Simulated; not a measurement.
# BeH2 (Ibam): the host for defect calculations

Aim: the runs on the perfect crystal BeH2 (Ibam) that a defect calculation needs first.

Main program and level: unnamed code; plane-wave PAW DFT, PBEsol; single point of the host's primitive cell on a dense mesh, in the first sound run; inputs show where later runs differ.

## Step 1: The structure

Symmetry: Ibam, No. 72, orthorhombic system. Conventional cell: a = 3.993 Å, b = 8.757 Å, c = 7.538 Å, α = 90.00°, β = 90.00°, γ = 90.00°. Nearest to Be lie 4 H at 1.44 Å. Nearest to Be lie 4 H at 1.43 to 1.44 Å. Nearest to H lie 2 Be at 1.43 to 1.44 Å. Nearest to H lie 2 Be at 1.44 Å. Farther neighbours are not listed.

## Step 2: Primitive cell on a dense mesh

A dense mesh gives the host's converged energy, against which the supercell's sampling is tested.

The input, dense/input.yaml:

```yaml
crystal:
  lattice:
    - [-1.9966630754, 4.3786797741, 3.7688860799]
    - [1.9966630754, -4.3786797741, 3.7688860799]
    - [1.9966630754, 4.3786797741, -3.7688860799]
  atoms:
    - { symbol: Be, position: [0.25, 0.75, 0.5] }
    - { symbol: Be, position: [0.75, 0.25, 0.5] }
    - { symbol: Be, position: [0.1680935005, 0.6187252705, 0.786818771] }
    - { symbol: Be, position: [0.6680935005, 0.8812747295, 0.54936823] }
    - { symbol: Be, position: [0.3319064995, 0.1187252705, 0.45063177] }
    - { symbol: Be, position: [0.8319064995, 0.3812747295, 0.213181229] }
    - { symbol: H, position: [0.56444467, 0.3946316532, 0.6510856202] }
    - { symbol: H, position: [0.256453967, 0.0866409502, 0.6510856202] }
    - { symbol: H, position: [0.756453967, 0.1053683468, 0.1698130167] }
    - { symbol: H, position: [0.93555533, 0.5866409502, 0.8301869833] }
    - { symbol: H, position: [0.6802708578, 0.2411098285, 0.9213806863] }
    - { symbol: H, position: [0.1802708578, 0.2588901715, 0.4391610293] }
    - { symbol: H, position: [0.3197291422, 0.7588901715, 0.0786193137] }
    - { symbol: H, position: [0.8197291422, 0.7411098285, 0.5608389707] }
    - { symbol: H, position: [0.06444467, 0.4133590498, 0.1698130167] }
    - { symbol: H, position: [0.243546033, 0.8946316532, 0.8301869833] }
    - { symbol: H, position: [0.743546033, 0.9133590498, 0.3489143798] }
    - { symbol: H, position: [0.43555533, 0.6053683468, 0.3489143798] }
basis:
  ecutwfc: 420
  xc_grid: 2
hamiltonian:
  xc: pbesol
kpoints:
  mp_grid: { grid: [8, 8, 8] }
scf:
  occupations: { method: fermi_dirac, width: 0.01 }
  max_iter: 80
```

Command:

```sh
$ dft run input.yaml --threads 4 --pin off --max-ram 7536MiB --backend cpu --events-out ev --progress --plain --runs-dir out
```

Numbers of over 12 decimals in the logs are rounded to 6 here.

The program printed:

```text
Engine: dft, aarch64-unknown-linux-gnu
Pseudopotentials: kind: paw
Pseudopotential: Be, paw, valence charge 2, recommended cutoff 420 eV (normal), Be.paw
Pseudopotential: H, paw, valence charge 1, recommended cutoff 420 eV (normal), H.paw
Functional definition: PBEsol
  exchange = pbesol_x
  correlation = pbesol_c
Crystal: 18 atoms, lattice volume = 131.802 Å³
Basis set: ecut = 420 eV, 2585 PW (Γ), exchange–correlation on 90×90×90 points (8 copies of the dense FFT grid, shifted against one another)
Bands: 30, of which v1, the nominal top of the filled ones, is band 12 counted from 1 (11 counted from 0)
Symmetry: 8 space group operations
Space group: Ibam (ITA 72), of the structure as read, at distance tolerance 5.1e-5 Å
k-points: 95 of 512
Non-local potential: Be, projectors of the file, l = 0: 2, l = 1: 2, l = 2: 1
Non-local potential: H, projectors of the file, l = 0: 2, l = 1: 1
PAW form: soft (Blöchl's): semilocal exchange-correlation on the pseudo side does not see the compensation charge
PAW frozen core: Be, regenerated for the run's functional, and the local potential with it (the file was generated under x = pbe(κ = 0.804, μ = 0.219515), c = pbe(β = 0.066725))
PAW one-centre angular grid: Be, 110 points (default); XC on 64 Gauss nodes
PAW one-centre angular grid: H, 110 points (default); XC on 64 Gauss nodes
Initial density: superposition of atomic densities (neutral atoms: chi_scale 0, normalization atom), corrected by the library's trained network
Initial wavefunctions: pseudopotential atomic-orbital guess
Functional: x = pbesol(κ = 0.804, μ = 0.123457), c = pbesol(β = 0.046)
SCF iter   1: F=—  HF=-730.552060 eV  |F-HF|=—  |Δ(HF+E_count)|=         —  Δρ=9.38e-3  dr2=7.70e-2  ethr=1.77e-3  ⟨swp⟩=6.7  Hψ=15602  notcnv=0  defer=306
preconditioner: auto → none  [insulator: Δε(μ)=4.806 eV  Ē_g=12.003 eV  σ=0.010 eV  W_gap=1.00  n_scr=16 (ndim 8)  ℏωp=15.8 eV  f_vac=0.000  D(μ)=0.00/eV (n_scr^D=0)  ε∞_Penn≈2.7]
SCF iter   2: F=—  HF=-730.535818 eV  |F-HF|=—  |Δ(HF+E_count)|=   1.62e-2  Δρ=3.65e-3  dr2=1.20e-2  ethr=3.21e-4  ⟨swp⟩=1.1  Hψ=3619  notcnv=0  defer=740
SCF iter   3: F=—  HF=-730.533870 eV  |F-HF|=—  |Δ(HF+E_count)|=   1.95e-3  Δρ=2.33e-4  dr2=7.73e-5  ethr=4.98e-5  ⟨swp⟩=3.0  Hψ=3600  notcnv=0  defer=194
automatic band count: iteration 3 solves 21 bands in place of 30: the levels show a gap, and the empty bands left out lie too high to hold charge; the band table lists the bands solved (type scf.n_extra_bands for more)
SCF iter   4: F=—  HF=-730.533859 eV  |F-HF|=—  |Δ(HF+E_count)|=   1.06e-5  Δρ=8.70e-5  dr2=1.13e-5  ethr=3.22e-7  ⟨swp⟩=2.1  Hψ=2801  notcnv=0  defer=194
SCF iter   5: F=—  HF=-730.533863 eV  |F-HF|=—  |Δ(HF+E_count)|=   3.62e-6  Δρ=1.38e-5  dr2=1.61e-7  ethr=4.70e-8  ⟨swp⟩=2.2  Hψ=2791  notcnv=0  defer=194
SCF iter   6: F=-730.533863 eV  HF=-730.533863 eV  |F-HF|=5.85e-9  |Δ(HF+E_count)|=   3.38e-7  Δρ=1.55e-6  dr2=2.58e-9  ethr=5.49e-10  ⟨swp⟩=2.0  Hψ=3515  notcnv=0
SCF 1 converged in 6 iterations: F = -730.533863 eV  dr2 = 2.58e-9
  greatest PAW one-centre occupation: 0.373 electrons in one spin orbital (limit 2), on the Be atom at site 1 (counted from 0), in its partial waves of l = 0
SCF converged after 6 iterations
Free energy (F): -730.533863 eV
Harris-Foulkes:  -730.533863 eV  (|F-HF|=5.85e-9)
Internal energy: -730.533863 eV  (E = F + TS)
E sigma→0 (E₀):  -730.533863 eV
Fermi energy:    1.486015 eV
--- Per-component energies (eV) ---
  E_band       = -83.680365
  E_kinetic    = 283.709103
  E_local      = -253.953379  (includes V_loc(G=0)·N_el)
  E_nonlocal   = 46.232322
  E_hartree    = 57.606561
  E_xc         = -220.590418
  E_vxc        = -258.783199  (∫ρ·V_xc dr)
  E_paw        = -349.595889  (= ΣΔE_a)
  E_vpaw       = -16.083001  (= ΣTr[D̂ρ^β])
  E_aug_tail   = -0.015595  (compensation charges beyond the density's cutoff)
  E_ewald      = -293.983756
  E_core_change = 0.057188  (= ΣΔE_core)
  E_smearing   = -0.000000  (= −TS)
  E_closure    = -0.000000  (closes the sum)
  Σ components = -730.533863   (vs F -730.533863, Δ=0.00e0)
```

Wall time 2.4 s (4 threads of Arm Neoverse V2, shared host); peak memory 0.64 GiB; 9.2 s of CPU time.

Reading the cycles: dr2 is the Hartree energy of the density residual (eV), the measure of convergence; HF is the Harris–Foulkes estimate of the energy, which meets the free energy F at convergence.

## Step 3: Self-consistent run

This step: plane-wave PAW DFT, PBEsol; single point of the defect-free supercell, a test of its k-points.

System of this step: BeH2 (Ibam). It takes space group Ibam (No. 72, orthorhombic). The conventional cell has a = 3.993 Å, b = 8.757 Å, c = 7.538 Å, α = 90.00°, β = 90.00°, γ = 90.00°. Nearest to Be lie 4 H at 1.44 Å. Nearest to Be lie 4 H at 1.43 to 1.44 Å. Be has 4 H at 1.43 to 1.44 Å nearest. Nearest to H lie 2 Be at 1.43 to 1.44 Å. Nearest to H lie 2 Be at 1.44 Å. Farther neighbours are not listed.

The input, pristine.sampling/input.yaml:

```yaml
crystal:
  lattice:
    - [7.9866523016, 0.0, 0.0]
    - [1.9966630754, -4.3786797741, 3.7688860799]
    - [1.9966630754, -4.3786797741, -3.7688860799]
  atoms:
    - { symbol: Be, position: [0.25, 0.25, 0.75] }
    - { symbol: Be, position: [0.25, 0.75, 0.25] }
    - { symbol: Be, position: [0.3934093855, 0.8319064995, 0.8319064995] }
    - { symbol: Be, position: [0.274684115, 0.3319064995, 0.3319064995] }
    - { symbol: Be, position: [0.225315885, 0.6680935005, 0.6680935005] }
    - { symbol: Be, position: [0.1065906145, 0.1680935005, 0.1680935005] }
    - { symbol: H, position: [0.3255428101, 0.743546033, 0.43555533] }
    - { symbol: H, position: [0.3255428101, 0.43555533, 0.743546033] }
    - { symbol: H, position: [0.0849065084, 0.93555533, 0.243546033] }
    - { symbol: H, position: [0.4150934916, 0.756453967, 0.06444467] }
    - { symbol: H, position: [0.4606903432, 0.3197291422, 0.3197291422] }
    - { symbol: H, position: [0.2195805146, 0.8197291422, 0.8197291422] }
    - { symbol: H, position: [0.0393096568, 0.6802708578, 0.6802708578] }
    - { symbol: H, position: [0.2804194854, 0.1802708578, 0.1802708578] }
    - { symbol: H, position: [0.0849065084, 0.243546033, 0.93555533] }
    - { symbol: H, position: [0.4150934916, 0.06444467, 0.756453967] }
    - { symbol: H, position: [0.1744571899, 0.56444467, 0.256453967] }
    - { symbol: H, position: [0.1744571899, 0.256453967, 0.56444467] }
    - { symbol: Be, position: [0.75, 0.25, 0.75] }
    - { symbol: Be, position: [0.75, 0.75, 0.25] }
    - { symbol: Be, position: [0.8934093855, 0.8319064995, 0.8319064995] }
    - { symbol: Be, position: [0.774684115, 0.3319064995, 0.3319064995] }
    - { symbol: Be, position: [0.725315885, 0.6680935005, 0.6680935005] }
    - { symbol: Be, position: [0.6065906145, 0.1680935005, 0.1680935005] }
    - { symbol: H, position: [0.8255428101, 0.743546033, 0.43555533] }
    - { symbol: H, position: [0.8255428101, 0.43555533, 0.743546033] }
    - { symbol: H, position: [0.5849065084, 0.93555533, 0.243546033] }
    - { symbol: H, position: [0.9150934916, 0.756453967, 0.06444467] }
    - { symbol: H, position: [0.9606903432, 0.3197291422, 0.3197291422] }
    - { symbol: H, position: [0.7195805147, 0.8197291422, 0.8197291422] }
    - { symbol: H, position: [0.5393096568, 0.6802708578, 0.6802708578] }
    - { symbol: H, position: [0.7804194853, 0.1802708578, 0.1802708578] }
    - { symbol: H, position: [0.5849065084, 0.243546033, 0.93555533] }
    - { symbol: H, position: [0.9150934916, 0.06444467, 0.756453967] }
    - { symbol: H, position: [0.6744571899, 0.56444467, 0.256453967] }
    - { symbol: H, position: [0.6744571899, 0.256453967, 0.56444467] }
basis:
  ecutwfc: 420
  xc_grid: 2
hamiltonian:
  xc: pbesol
kpoints:
  mp_grid: { grid: [1, 1, 1] }
scf:
  occupations: { method: fermi_dirac, width: 0.01 }
  max_iter: 80
```

The program printed:

```text
[...]
Crystal: 36 atoms, lattice volume = 263.603 Å³
Basis set: ecut = 420 eV, 5163 PW (Γ), exchange–correlation on 108×90×90 points (8 copies of the dense FFT grid, shifted against one another)
Bands: 60, of which v1, the nominal top of the filled ones, is band 24 counted from 1 (23 counted from 0)
Symmetry: 8 space group operations
[...]
k-points: 1
[...]
SCF iter   1: F=—  HF=-1462.577885 eV  |F-HF|=—  |Δ(HF+E_count)|=         —  Δρ=1.13e-2  dr2=2.48e-1  ethr=1.77e-3  ⟨swp⟩=9.0  Hψ=327  notcnv=0  defer=5
[...]
SCF iter   6: F=-1462.523091 eV  HF=-1462.523091 eV  |F-HF|=1.28e-8  |Δ(HF+E_count)|=   8.09e-7  Δρ=3.18e-6  dr2=3.06e-8  ethr=5.49e-10  ⟨swp⟩=2.0  Hψ=59  notcnv=0
SCF 1 converged in 6 iterations: F = -1462.523091 eV  dr2 = 3.06e-8
[...]
SCF converged after 6 iterations
Free energy (F): -1462.523091 eV
[...]
Internal energy: -1462.523091 eV  (E = F + TS)
E sigma→0 (E₀):  -1462.523091 eV
Fermi energy:    1.432810 eV
[...]
```

Run time: 0.41 s. Hardware: 4 threads; peak memory 0.34 GiB.

This step gave:

```
energy over dense mesh : -0.04043 eV/atom
```

## Step 4: Defect free supercell relaxed from its symmetric sites

This cell, the one that will hold the defects, is built from the relaxed host. Its coarser k-points can move the atoms a little, so it is relaxed from the symmetric sites, as the reference for the test of stability.

This step: plane-wave PAW DFT, PBEsol; relaxation of the defect-free supercell from its symmetric sites.

pristine.symmetric/input.yaml, as its differences from pristine.sampling/input.yaml of step 3:

```diff
@@ -52 +52,12 @@
   max_iter: 80
+output:
+  forces: true
+relax:
+  f_tol: 0.01
+  max_steps: 60
+  escape_saddle: false
+checkpoint:
+  write: "../pristine.symmetric.run"
+  compress: false
+  write_wavefunctions: false
+  write_every: 100000
```

The program printed:

```text
[... repeated set-up lines and file paths are left out, and long positions are rounded to six places ...]
[...]
Crystal: 36 atoms, lattice volume = 263.603 Å³
Basis set: ecut = 420 eV, 5163 PW (Γ), exchange–correlation on 108×90×90 points (8 copies of the dense FFT grid, shifted against one another)
Bands: 60, of which v1, the nominal top of the filled ones, is band 24 counted from 1 (23 counted from 0)
Symmetry: 8 space group operations
[...]
k-points: 1
[...]
SCF iter   1: F=—  HF=-1462.577885 eV  |F-HF|=—  |Δ(HF+E_count)|=         —  Δρ=1.13e-2  dr2=2.48e-1  ethr=1.77e-3  ⟨swp⟩=9.0  Hψ=327  notcnv=0  defer=5
[...]
SCF iter   6: F=-1462.523091 eV  HF=-1462.523091 eV  |F-HF|=9.11e-9  |Δ(HF+E_count)|=   8.09e-7  Δρ=3.21e-6  dr2=3.43e-8  ethr=1.54e-9  ⟨swp⟩=2.0  Hψ=139  notcnv=0
SCF 1 converged in 6 iterations: F = -1462.523091 eV  dr2 = 3.43e-8
[...]
relax step   1: F+E_penalty+E_count = -1462.52309104 eV  Δ(F+E_penalty+E_count) = +0.000e0 eV  max|allowed force component| = 4.581e-1 eV/Å  Δτ_max = 0.0000 Å  (6 SCF iters, dr2 threshold 2.50e-6 eV, accepted)
[... the SCF cycles and remarks between the steps are left out from here to the last step ...]
relax step   2: F+E_penalty+E_count = -1462.62275107 eV  Δ(F+E_penalty+E_count) = -9.966e-2 eV  max|allowed force component| = 1.826e-1 eV/Å  Δτ_max = 0.0639 Å  (5 SCF iters, dr2 threshold 1.31e-5 eV, accepted)
relax step   3: F+E_penalty+E_count = -1462.64801798 eV  Δ(F+E_penalty+E_count) = -2.527e-2 eV  max|allowed force component| = 2.169e-2 eV/Å  Δτ_max = 0.0271 Å  (5 SCF iters, dr2 threshold 2.08e-6 eV, accepted)
SCF iter   1: F=—  HF=-1462.648970 eV  |F-HF|=—  |Δ(HF+E_count)|=         —  Δρ=6.78e-4  dr2=8.09e-4  ethr=3.02e-5  ⟨swp⟩=3.0  Hψ=114  notcnv=0  defer=29
[...]
SCF iter   5: F=-1462.648805 eV  HF=-1462.648805 eV  |F-HF|=4.54e-10  |Δ(HF+E_count)|=   1.67e-8  Δρ=5.97e-7  dr2=6.64e-10  ethr=8.44e-11  ⟨swp⟩=2.0  Hψ=133  notcnv=0
SCF 4 converged in 5 iterations: F = -1462.648805 eV  dr2 = 6.64e-10
relax step   4: F+E_penalty+E_count = -1462.64880463 eV  Δ(F+E_penalty+E_count) = -7.866e-4 eV  max|allowed force component| = 7.496e-3 eV/Å  Δτ_max = 0.0072 Å  (5 SCF iters, accepted)
SCF converged after 5 iterations
Free energy (F): -1462.648805 eV
[...]
Internal energy: -1462.648805 eV  (E = F + TS)
E sigma→0 (E₀):  -1462.648805 eV
Fermi energy:    1.411628 eV
[...]
--- Forces (eV/Å), atoms counted from 1 ---
  atom   1  Be     0.00000000    -0.00000000     0.00109103
  atom   2  Be     0.00000000     0.00000000    -0.00109103
  atom   3  Be    -0.00749596    -0.00628402     0.00000000
  atom   4  Be    -0.00376654    -0.00505707    -0.00000000
  atom   5  Be     0.00376654     0.00505707    -0.00000000
  atom   6  Be     0.00749596     0.00628402     0.00000000
  atom   7  H     -0.00033748     0.00004395     0.00040724
  atom   8  H     -0.00033748     0.00004395    -0.00040724
  atom   9  H     -0.00000439    -0.00231849    -0.00121027
  atom  10  H      0.00000439     0.00231849    -0.00121027
  atom  11  H      0.00106445    -0.00354468     0.00000000
  atom  12  H      0.00285682    -0.00387624     0.00000000
  atom  13  H     -0.00106445     0.00354468     0.00000000
  atom  14  H     -0.00285682     0.00387624     0.00000000
  atom  15  H     -0.00000439    -0.00231849     0.00121027
  atom  16  H      0.00000439     0.00231849     0.00121027
  atom  17  H      0.00033748    -0.00004395     0.00040724
  atom  18  H      0.00033748    -0.00004395    -0.00040724
  atom  19  Be     0.00000000     0.00000000     0.00109103
  atom  20  Be     0.00000000     0.00000000    -0.00109103
  atom  21  Be    -0.00749596    -0.00628402     0.00000000
  atom  22  Be    -0.00376654    -0.00505707    -0.00000000
  atom  23  Be     0.00376654     0.00505707    -0.00000000
  atom  24  Be     0.00749596     0.00628402     0.00000000
  atom  25  H     -0.00033748     0.00004395     0.00040724
  atom  26  H     -0.00033748     0.00004395    -0.00040724
  atom  27  H     -0.00000439    -0.00231849    -0.00121027
  atom  28  H      0.00000439     0.00231849    -0.00121027
  atom  29  H      0.00106445    -0.00354468     0.00000000
  atom  30  H      0.00285682    -0.00387624     0.00000000
  atom  31  H     -0.00106445     0.00354468     0.00000000
  atom  32  H     -0.00285682     0.00387624     0.00000000
  atom  33  H     -0.00000439    -0.00231849     0.00121027
  atom  34  H      0.00000439     0.00231849     0.00121027
  atom  35  H      0.00033748    -0.00004395     0.00040724
  atom  36  H      0.00033748    -0.00004395    -0.00040724
  max |Σ_I F_I| component: 2.90e-18 eV/Å
--- Relaxed structure (4 steps of the walk, 4 accepted, 0 SCFs on fresh bases) ---
  F+E_penalty+E_count = -1462.64880463 eV   max|allowed force component| = 7.496e-3 eV/Å
  atoms:
    - { symbol: Be, position: [0.25, 0.240628, 0.759372] }
    - { symbol: Be, position: [0.25, 0.759372, 0.240628] }
    - { symbol: Be, position: [0.394129, 0.826648, 0.826648] }
    - { symbol: Be, position: [0.273779, 0.337722, 0.337722] }
    - { symbol: Be, position: [0.226221, 0.662278, 0.662278] }
    - { symbol: Be, position: [0.105871, 0.173352, 0.173352] }
    - { symbol: H, position: [0.328722, 0.745474, 0.430688] }
    - { symbol: H, position: [0.328722, 0.430688, 0.745474] }
    - { symbol: H, position: [0.081666, 0.939045, 0.241493] }
    - { symbol: H, position: [0.418334, 0.758507, 0.060955] }
    - { symbol: H, position: [0.458099, 0.322340, 0.322340] }
    - { symbol: H, position: [0.221365, 0.816456, 0.816456] }
    - { symbol: H, position: [0.041901, 0.677660, 0.677660] }
    - { symbol: H, position: [0.278635, 0.183544, 0.183544] }
    - { symbol: H, position: [0.081666, 0.241493, 0.939045] }
    - { symbol: H, position: [0.418334, 0.060955, 0.758507] }
    - { symbol: H, position: [0.171278, 0.569312, 0.254526] }
    - { symbol: H, position: [0.171278, 0.254526, 0.569312] }
    - { symbol: Be, position: [0.75, 0.240628, 0.759372] }
    - { symbol: Be, position: [0.75, 0.759372, 0.240628] }
    - { symbol: Be, position: [0.894129, 0.826648, 0.826648] }
    - { symbol: Be, position: [0.773779, 0.337722, 0.337722] }
    - { symbol: Be, position: [0.726221, 0.662278, 0.662278] }
    - { symbol: Be, position: [0.605871, 0.173352, 0.173352] }
    - { symbol: H, position: [0.828722, 0.745474, 0.430688] }
    - { symbol: H, position: [0.828722, 0.430688, 0.745474] }
    - { symbol: H, position: [0.581666, 0.939045, 0.241493] }
    - { symbol: H, position: [0.918334, 0.758507, 0.060955] }
    - { symbol: H, position: [0.958099, 0.322340, 0.322340] }
    - { symbol: H, position: [0.721365, 0.816456, 0.816456] }
    - { symbol: H, position: [0.541901, 0.677660, 0.677660] }
    - { symbol: H, position: [0.778635, 0.183544, 0.183544] }
    - { symbol: H, position: [0.581666, 0.241493, 0.939045] }
    - { symbol: H, position: [0.918334, 0.060955, 0.758507] }
    - { symbol: H, position: [0.671278, 0.569312, 0.254526] }
    - { symbol: H, position: [0.671278, 0.254526, 0.569312] }
```

It took 1.5 s on 4 threads; peak memory 0.37 GiB.

Relaxation path:

| step | energy less that of the first step (eV) | largest force component (eV/Å) |
| --- | --- | --- |
| 1 | 0.0000 | 0.4581 |
| 2 | -0.0997 | 0.1826 |
| 3 | -0.1249 | 0.0217 |
| 4 | -0.1257 | 0.0075 |

The run keeps the 8 symmetry operations that it works with, so distortions that break them were not tested.

The atoms that moved most (Å):

| atom | dx | dy | dz | length |
| --- | --- | --- | --- | --- |
| Be1 | 0.000 | 0.000 | -0.071 | 0.071 |
| Be2 | 0.000 | 0.000 | 0.071 | 0.071 |
| Be19 | 0.000 | 0.000 | -0.071 | 0.071 |
| Be20 | 0.000 | 0.000 | 0.071 | 0.071 |
| Be22 | 0.016 | -0.051 | 0.000 | 0.053 |
| Be5 | -0.016 | 0.051 | 0.000 | 0.053 |
| Be4 | 0.016 | -0.051 | 0.000 | 0.053 |
| Be23 | -0.016 | 0.051 | 0.000 | 0.053 |

Final coordinates:

```xyz
36
Lattice="7.9867 0.0000 0.0000 1.9967 -4.3787 3.7689 1.9967 -4.3787 -3.7689" Properties=species:S:1:pos:R:3 pbc="T T T"
Be    3.9933   -4.3787   -1.9551
Be    3.9933   -4.3787    1.9551
Be    6.4488   -7.2393    0.0000
Be    3.5352   -2.9576    0.0000
Be    4.4514   -5.7998    0.0000
Be    1.5378   -1.5181    0.0000
H     4.9738   -5.1500    1.1864
H     4.9738   -5.1500   -1.1864
H     3.0094   -5.1692    2.6290
H     4.9773   -3.5882    2.6290
H     4.9459   -2.8229    0.0000
H     5.0283   -7.1500    0.0000
H     3.0408   -5.9345    0.0000
H     2.9583   -1.6074    0.0000
H     3.0094   -5.1692   -2.6290
H     4.9773   -3.5882   -2.6290
H     3.0129   -3.6073    1.1864
H     3.0129   -3.6073   -1.1864
Be    7.9867   -4.3787   -1.9551
Be    7.9867   -4.3787    1.9551
Be   10.4422   -7.2393    0.0000
Be    7.5285   -2.9576    0.0000
Be    8.4448   -5.7998    0.0000
Be    5.5311   -1.5181    0.0000
H     8.9671   -5.1500    1.1864
H     8.9671   -5.1500   -1.1864
H     7.0027   -5.1692    2.6290
H     8.9706   -3.5882    2.6290
H     8.9392   -2.8229    0.0000
H     9.0217   -7.1500    0.0000
H     7.0341   -5.9345    0.0000
H     6.9516   -1.6074    0.0000
H     7.0027   -5.1692   -2.6290
H     8.9706   -3.5882   -2.6290
H     7.0062   -3.6073    1.1864
H     7.0062   -3.6073   -1.1864
```

The relaxation ends 3.5 meV an atom lower, with a largest force component of 0.0075 eV/Å.

[end of part 1 of 2]

[Logs are printed without paths, hosts, clocks, repeated set-up lines and the standing remarks that a program may print on its own settings, such as how far it seeks lower states.]

[Hosts, paths, dates, database ids (printed as entryN), source tags and the programs' standing remarks are cut or masked in the printed files.]

[Runs of the host that timed out are not shown.]

[For some hosts the program warned that the k-mesh of the response run may be too coarse for force constants and the static dielectric constant; such warnings are not always shown.]
